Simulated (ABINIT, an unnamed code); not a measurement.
# Excitons of RbCl (Fm-3m): kernels and approximations, part 3 of 3

Aim: the absorption spectrum of RbCl (Fm-3m) with electron-hole interaction, and what each part of the kernel does.

ABINIT 10.8.3 and the unnamed code; LDA and many-body steps on it, plane waves. Known limits of the many-body steps: not at the basis limit; no spin-orbit coupling; bindings not settled in the k mesh.

So far. Step 12 (Empty states on the mesh, 6×6×6 mesh, 22 bands): On this mesh the gap is 4.649 eV.

The database entry behind the starting cell differs from later determinations by our own check (about 0.5 % short), so it need not match the best structure at ambient conditions.

## 13. Denser, shifted k mesh (6×6×6)

This step: Bethe-Salpeter equation on LDA with a scissors shift, plane waves, norm-conserving pseudopotentials.

Contents of run.abi:

```
acell 3*1.0 Angstrom
rprim 
  -0.000000000000 3.274000000000 3.274000000000
  3.274000000000 0.000000000000 3.274000000000
  3.274000000000 3.274000000000 -0.000000000000
ntypat 2
znucl 37 17
natom 2
typat 1 2
xred 
  0.000000000000 0.000000000000 0.000000000000
  0.500000000000 0.500000000000 0.500000000000
pp_dirpath "pseudos"
pseudos "Rb.upf, Cl.upf"
ecut 24
ngkpt 6 6 6
nshiftk 1
shiftk 0.11 0.21 0.31
kptopt 3
chksymbreak 0
istwfk *1
occopt 1
irdwfk 1
optdriver 99
bs_calctype 1
mbpt_sciss 3.085 eV
bs_loband 6
nband 14
bs_exchange_term 1
bs_coulomb_term 21
bs_coupling 0
bs_algorithm 2
bs_freq_mesh 0 14 0.1 eV
zcut 0.15 eV
ecuteps 3
ecutwfn 12
inclvkb 2
mdf_epsinf 2.42
irdden 1
bs_haydock_niter 300
bs_haydock_tol -0.02 0
indata_prefix "in"
outdata_prefix "out"
tmpdata_prefix "tmp"
```

Started as:

```sh
OMP_NUM_THREADS=1 mpirun -n 4 abinit run.abi > log
```

Numbers of over 12 decimals in the logs are rounded to 6 here.

Log:

```text
.Version 10.8.3 of ABINIT. v10.8.2 released Aug 2026.

 Symmetries : space group Fm -3 m (#225); Bravais cF (face-center cubic)
[... echo of the input left out ...]
== DATASET  1 ==================================================================
-   mpi_nproc: 4, omp_nthreads: 1 (-1 if OMP is not activated)

--- !DatasetInfo
iteration_state: {dtset: 1, }
dimensions: {natom: 2, nkpt: 216, mband: 14, nsppol: 1, nspinor: 1, nspden: 1, mpw: 951, }
cutoff_energies: {ecut:  12.0, pawecutdg:  -1.0, }
[...]
0.1000   2.0957   0.0005   1.7923   0.0002   1.9665   0.0004
   0.2000   2.0962   0.0011   1.7925   0.0004   1.9669   0.0007
[...]
0.8000   2.1072   0.0045   1.7963   0.0016   1.9744   0.0030
   0.9000   2.1104   0.0051   1.7975   0.0018   1.9765   0.0034

== END DATASET(S) ==============================================================
================================================================================

 -outvars: echo values of variables after computation  --------
           etotal      0.0000000000E+00
            nband          14
             nkpt         216
          spgroup         225
 [... the other variables as echoed above ...]

 Calculation completed.
```

Numbers from this step:

- direct gap of the transition levels: 7.734 eV
- transitions in the window: 3888
- Coulomb term of one mesh cell: 0.6817 eV

The ε₂ has structure finer than the step of the table below, so its rows give means over 0.5 eV, whole bins alone (the curve runs from 0 to 13.9 eV). Peaks (eV: height): BSE 6.80: 3.49, 8.10: 3.91, 10.90: 4.86; no electron-hole interaction 10.70: 3.24, 12.70: 4.13; Kohn-Sham, no shift 7.60: 3.24, 9.70: 4.11.

Mean over the three Cartesian directions of q; broadening 0.15 eV; transition window only. Limits: finite bands, cutoff and mesh; no spin-orbit coupling; exciton not shown settled in the k mesh. Table of ε₂ by photon energy; means over each step:

| photon energy (eV) | BSE | no electron-hole interaction | Kohn-Sham, no shift |
| --- | --- | --- | --- |
| 0.5 | 0.00188 | 0.00100 | 0.00277 |
| 1.0 | 0.00382 | 0.002 | 0.00572 |
| 1.5 | 0.00599 | 0.00301 | 0.00903 |
| 2.0 | 0.00844 | 0.00414 | 0.0130 |
| 2.5 | 0.0114 | 0.00541 | 0.0182 |
| 3.0 | 0.0151 | 0.00685 | 0.0255 |
| 3.5 | 0.0199 | 0.00855 | 0.0370 |
| 4.0 | 0.0267 | 0.0106 | 0.0613 |
| 4.5 | 0.0371 | 0.0131 | 0.177 |
| 5.0 | 0.0545 | 0.0164 | 0.431 |
| 5.5 | 0.0896 | 0.0208 | 0.783 |
| 6.0 | 0.191 | 0.0272 | 1.05 |
| 6.5 | 1.00 | 0.0374 | 1.94 |
| 7.0 | 2.49 | 0.0578 | 2.32 |
| 7.5 | 1.66 | 0.149 | 3.02 |
| 8.0 | 2.77 | 0.365 | 2.29 |
| 8.5 | 1.89 | 0.766 | 1.43 |
| 9.0 | 1.51 | 0.933 | 1.67 |
| 9.5 | 1.44 | 1.84 | 3.49 |
| 10.0 | 1.36 | 2.24 | 3.30 |
| 10.5 | 1.61 | 2.94 | 2.88 |
| 11.0 | 3.77 | 2.51 | 1.58 |
| 11.5 | 2.83 | 1.53 | 0.920 |
| 12.0 | 1.87 | 1.53 | 0.373 |
| 12.5 | 1.36 | 3.16 | 0.119 |
| 13.0 | 0.945 | 3.48 | 0.0643 |
| 13.5 | 0.569 | 2.98 | 0.0438 |

## 14. Window without empty bands

Edit run.abi of step 13 so:

```diff
@@ -15,6 +15,6 @@
 ecut 24
-ngkpt 6 6 6
+ngkpt 4 4 4
 nshiftk 1
-shiftk 0.11 0.21 0.31
-kptopt 3
+shiftk 0 0 0
+kptopt 1
 chksymbreak 0
@@ -27,16 +27,13 @@
 bs_loband 6
-nband 14
+nband 8
 bs_exchange_term 1
-bs_coulomb_term 21
+bs_coulomb_term 11
 bs_coupling 0
-bs_algorithm 2
-bs_freq_mesh 0 14 0.1 eV
+bs_algorithm 1
+bs_freq_mesh 0 11 0.1 eV
 zcut 0.15 eV
-ecuteps 3
+ecuteps 4
 ecutwfn 12
 inclvkb 2
-mdf_epsinf 2.42
-irdden 1
-bs_haydock_niter 300
-bs_haydock_tol -0.02 0
+irdscr 1
 indata_prefix "in"
```

Log:

```text
.Version 10.8.3 of ABINIT. v10.8.2 released Aug 2026.

 Symmetries : space group Fm -3 m (#225); Bravais cF (face-center cubic)
================================================================================
 Values of the parameters that define the memory need of the present run
     intxc =       0    ionmov =       0      iscf =       7    lmnmax =       6
     lnmax =       6     mgfft =      30  mpssoang =       3    mqgrid =    3001
     natom =       2  nloc_mem =       1    nspden =       1   nspinor =       1
    nsppol =       1      nsym =      48    n1xccc =    2501    ntypat =       2
    occopt =       1   xclevel =       1
-    mband =           8        mffmem =           1         mkmem =           2
       mpw =         960          nfft =       27000          nkpt =           8
================================================================================
  Rough estimation (10% accuracy) of disk space for files :
================================================================================

--------------------------------------------------------------------------------
------------- Echo of variables that govern the present computation ------------
--------------------------------------------------------------------------------
 -outvars: echo values of preprocessed input variables --------
            acell      1.8897261259E+00  1.8897261259E+00  1.8897261259E+00 Bohr

     bs_algorithm           1
     bs_freq_mesh      0.00000000E+00  4.04242544E-01  3.67493222E-03 Hartree
        bs_loband           6
      chksymbreak           0
             ecut      1.20000000E+01 Hartree
          ecuteps      4.00000000E+00 Hartree
          ecutwfn      1.20000000E+01 Hartree
-          fftalg         312
           irdscr           1
[...]
- 37.00000   9.00000  180309                  znucl, zion, pspdat
12 -1012 2 -1 2226                            pspcod,pspxc,lmax,lloc,mmax
     nproj     2     2     2
  pspatm : epsatm=   34.43095479
         --- l  ekb(1:nproj) -->
[...]
pspatm: atomic psp has been read  and splines computed

- Cl Generated using ONCVPSP code by D. R. Hamann
- 17.00000   7.00000  180309                  znucl, zion, pspdat
12 -1012 2 -1 1016                            pspcod,pspxc,lmax,lloc,mmax
     nproj     2     2     2
  pspatm : epsatm=    8.88507506
         --- l  ekb(1:nproj) -->
[...]
1    3.854313    1.104197
             2   -2.920207   -0.831515
 pspatm: atomic psp has been read  and splines computed

   6.93056478E+02                                ecore*ucvol(ha*bohr**3)
--------------------------------------------------------------------------------

 ==== K-mesh for the wavefunctions ====
 Number of points in the irreducible wedge :     8
 Reduced coordinates and weights :

     1)     0.00000000E+00  0.00000000E+00  0.00000000E+00       0.01563
     2)     2.50000000E-01  0.00000000E+00  0.00000000E+00       0.12500
     3)     5.00000000E-01  0.00000000E+00  0.00000000E+00       0.06250
[...]
Together with 48 symmetry operations and time-reversal symmetry
 yields    64 points in the full Brillouin Zone.

 ==== Q-mesh for the screening function ====
 Number of points in the irreducible wedge :     8
 Reduced coordinates and weights :

[...]
7)     5.00000000E-01  5.00000000E-01  0.00000000E+00       0.04688
     8)    -2.50000000E-01  5.00000000E-01  2.50000000E-01       0.09375

 Together with 48 symmetry operations and time-reversal symmetry
 yields    64 points in the full Brillouin Zone.

--- !ERROR
message: |
    BSp%nbnds cannot be smaller than homo
    while BSp%nbnds = 8 and Dtset%nelect =    16.00

--- !ERROR
message: |
    BSp%nbnds cannot be smaller than homo
    while BSp%nbnds = 8 and Dtset%nelect =    16.00

--- from the log ---
BSp%nbnds cannot be smaller than homo
    while BSp%nbnds = 8 and Dtset%nelect =    16.00
```

Hardware: 4 MPI ranks.

The run stopped with an error.

The program's words: BSp%nbnds cannot be smaller than homo while BSp%nbnds = 8 and Dtset%nelect =    16.00

The fault put into this input: window without empty bands.

## 15. The runs together

| run | mesh | transitions | broadening (eV) | direct gap (eV) | lowest state (eV) | binding (eV) | mesh cell's term (eV) | tallest peak (eV) | height |
| --- | --- | --- | --- | --- | --- | --- | --- | --- | --- |
| triplet (no exchange term) | 4×4×4 | 384 | 0.15 | 7.680 | 6.480 | 1.200 | 1.072 | - | - |
| beyond Tamm-Dancoff | 4×4×4 | 384 | 0.15 | 7.680 | 6.520 | 1.160 | 1.072 | 7.60 | 3.71 |
| RPA with local fields (no direct term) | 4×4×4 | 1152 | 0.15 | 7.680 | - | - | - | - | - |
| model screening | 4×4×4 | 1152 | 0.15 | 7.680 | - | - | 1.023 | 7.70 | 4.49 |
| denser, shifted k mesh (6×6×6) | 6×6×6 | 3888 | 0.15 | 7.734 | - | - | 0.682 | 10.90 | 4.86 |
| denser, shifted k mesh (6×6×6) | 6×6×6 | 3888 | 0.15 | 7.734 | - | - | 0.682 | 10.90 | 4.86 |

## 16. What came out

| Item | Value |
| --- | --- |
| triplet (no exchange term) | lowest state 6.480 eV (not settled in the k mesh) |
| beyond Tamm-Dancoff | lowest state 6.520 eV (not settled in the k mesh) |
| RPA with local fields (no direct term) | - |
| model screening | tallest peak 7.7 eV |
| denser, shifted k mesh (6×6×6) | tallest peak 10.9 eV |
| denser, shifted k mesh (6×6×6) | tallest peak 10.9 eV |

On the 4×4×4 mesh the lowest exciton lies at 6.480 eV, 1.200 eV below the direct gap; one cell of the mesh carries a screened Coulomb term of 1.07 eV, so this binding is not shown settled. Beyond Tamm-Dancoff, against «triplet (no exchange term)»: the lowest state moves by +0.040 eV (keys changed: bs_exchange_term and bs_coupling). RPA with local fields (no direct term), against «triplet (no exchange term)»: the curve's highest value lies at the end of the range, so no peak is compared. Denser, shifted k mesh (6×6×6), against «model screening (4×4×4)»: the tallest peak goes from 7.70 eV to 10.90 eV (keys changed: ngkpt, shiftk, kptopt and ecuteps). Denser, shifted k mesh (6×6×6), against «denser, shifted k mesh (6×6×6)»: the tallest peak stays. For «beyond Tamm-Dancoff» the program prints the energy to 0.01 eV alone, so further digits and smaller shifts mean nothing. A rigid shift treats all transitions alike. In the G0W0 table the openings from the upper filled bands to the empty bands at the same k run from +3.08 to +3.54 eV (median +3.54), where the shift is +3.08 eV, so peaks stand off by such differences. Lines within a few meV of each other can be one level split by numerical noise, or distinct levels. Screening is static and electronic alone, and only transitions inside the band window count. The many-body steps are scalar-relativistic: spin-orbit coupling is not in them.

[Paths, hosts, dates, memory and timing lines, banners, echoed tables and standing remarks are left out of the program output.]

[Logs are printed without paths, hosts, clocks, repeated set-up lines and the standing remarks that a program may print on its own settings, such as how far it seeks lower states.]

[Runs of the session that timed out or met a known fault of the program may be left out.]

[Hosts, paths, dates, database ids (printed as entryN), source tags and the programs' standing remarks are cut or masked in the printed files.]

[G0W0 gaps are taken among the corrected bands and points alone; a level outside them can change the order at an edge.]

[Where the unnamed code stands beside ABINIT at settings called matched, ABINIT's density can come from a denser mesh and the files from another edition; pairs whose starting gaps differed by over 0.03 eV were left out, so agreement reads better than it is.]
